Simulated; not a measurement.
# Ru (P6_3/mmc, 2 atoms in the cell): optical mode 1 E2g against strain, fitted and tested on a withheld row

System: Ru (P6_3/mmc, 2 atoms in the cell), 2 Ru in the cell. From the study “Ru (P6_3/mmc, 2 atoms in the cell) under biaxial strain in the (0001) plane, that of a and b”.

Method: DFT LDA, scalar-relativistic, plane waves, PAW; PAW set soft_1. Settings shared by all rows: cutoff 420 eV. These are harmonic frequencies at zero temperature: anharmonic shifts, linewidths and thermal expansion are left out. The PAW files were made for PBE; the program adapts parts of them to the functional of the run, but their partial waves stay those of PBE, an approximation that was not tested in this session. Only the zone centre was solved, so an instability at another wavevector cannot show here.

Optical modes are counted from below at rest and tracked from member to member by their patterns, and modes that stay within 0.3 cm⁻¹ of each other stand once; labels, where given, are those at rest; the edges not held and the atoms are relaxed in each cell; all runs use 18×18×12 k points and Methfessel-Paxton smearing of 0.2 eV.

Results; the value marked ? is withheld:

```
strain (%)  optical mode 1 E2g (cm⁻¹)
        -4                          ?
        -3                     209.91
        -2                     211.05
        -1                     211.65
         0                     211.57
         1                     210.86
         2                     209.78
         3                     208.62
         4                     207.15
```

What optical mode 1 E2g should the row at strain = -4 % hold? Fit a suitable law to the other rows.

**Law.** A mode that keeps its pattern shifts smoothly with strain, linearly at first; a cubic holds the slope and its change. In symbols, ω = c0 + c1 x + c2 x² + c3 x³, x in %, with optical mode 1 E2g in cm⁻¹.

**Fit.** Least squares on 8 rows gives c0 = 211.502, c1 = -0.40035, c2 = -0.25281 and c3 = 0.020328.

```
strain (%)  computed      fit  computed − fit
        -3    209.91  209.879           0.031
        -2    211.05  211.129          -0.079
        -1    211.65  211.629           0.021
         0    211.57  211.502           0.068
         1    210.86  210.869          -0.009
         2    209.78  209.853          -0.073
         3    208.62  208.575           0.045
         4    207.15  207.157          -0.007
```

At zero strain the mode shifts by -0.4 cm⁻¹, or -0.189 %, for each percent of strain.

**Prediction.** At strain = -4 % the law predicts 207.757 cm⁻¹. The computed value is 208.64 cm⁻¹, 0.883 above the prediction (0.4 % of it). The row lies beyond the fitted rows, so this is an extrapolation. The miss is 18 times the rms residual of the fit, 0.050.

So the prediction fails: the law follows the fitted rows but not this one.

Measured cost of this study's runs, whether or not they are used above (LDA, Ru, 2 atoms, cutoff 420 eV), all on 4 threads of Arm Neoverse V2, shared host:

| run | k-mesh | runs | wall time |
| --- | --- | --- | --- |
| cell relaxation | 9×9×6 | 1 | 1.7 s |
| cell relaxation | 18×18×10 | 1 | 5.2 s |
| cell relaxation | 18×18×12 | 9 | 5 to 9.8 s each |
| DFPT phonons | 18×18×12 | 9 | 19 to 22 s each |

[Logs are printed without paths, hosts, clocks, repeated set-up lines and the standing remarks that a program may print on its own settings, such as how far it seeks lower states.]

[Hosts, paths, dates, database ids (printed as entryN), source tags and the programs' standing remarks are cut or masked in the printed files.]
